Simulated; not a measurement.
**CdTe (F-43m): least direct gap against volume**

The cell of CdTe (F-43m) is scaled evenly and the response computed anew at each volume, on one mesh.

Symmetry: F-43m, No. 216, cubic system. The conventional cell has a = 6.410 Å, b = 6.410 Å, c = 6.410 Å, α = 90.00°, β = 90.00°, γ = 90.00°. Around Te on site c lie 4 Cd at 2.78 Å. Cd on site a is surrounded by 4 Te at 2.78 Å.

Method: PBE, independent particles, k-mesh 6×6×6 with interpolation inside its cells, Gaussian parameter 0.1 eV.

Launch of the response step: `dft run input.yaml --threads 4 --pin off --max-ram 8192MiB --backend cpu --events-out ev --progress --plain --runs-dir out`. The series took 45 s in all, on 4 threads of Arm Neoverse V2, on a shared host.

| V/V₀ | V (Å³, primitive cell) | least direct gap (eV) |
| --- | --- | --- |
| 0.94 | 61.89 | 1.064 |
| 0.96 | 63.21 | 0.999 |
| 0.98 | 64.53 | 0.935 |
| 1.00 | 65.84 | 0.873 |
| 1.02 | 67.16 | 0.812 |
| 1.04 | 68.48 | 0.753 |
| 1.06 | 69.79 | ? |

For small changes the quantity should be close to linear in ln V.

Working, on the rows shown:

| x = ln(V/V₀) | y = least direct gap |
| --- | --- |
| -0.0618754 | 1.064 |
| -0.040822 | 0.999 |
| -0.0202027 | 0.935 |
| 0 | 0.873 |
| 0.0198026 | 0.812 |
| 0.0392207 | 0.753 |

Means: x̄ = -0.010646, ȳ = 0.906. Σ(x − x̄)(y − ȳ) = -0.02202, Σ(x − x̄)² = 0.007154. Slope = -0.02202 / 0.007154 = -3.078; intercept = ȳ − slope · x̄ = 0.87323. The line misses the rows shown by at most 0.00051 eV.

Q: Fill in the last column of the withheld row.

A: At x = 0.058269 the line gives y = 0.69386 eV. The run gave 0.696 eV, so the extrapolation is off by 0.0021 eV, 0.6 % of the range in the table.

Between the rows on either side of x = 0 the slope is (0.812 − 0.935) / (0.019803 − (-0.020203)) = -3.075. That is a volume deformation potential of -3.1 eV: the least direct gap on this mesh widens by 31 meV for each per cent of compression. The cell comes from an older database entry, whose edges can be off by a per cent or so. PBE gaps are as a rule too small. Spin-orbit coupling is left out.
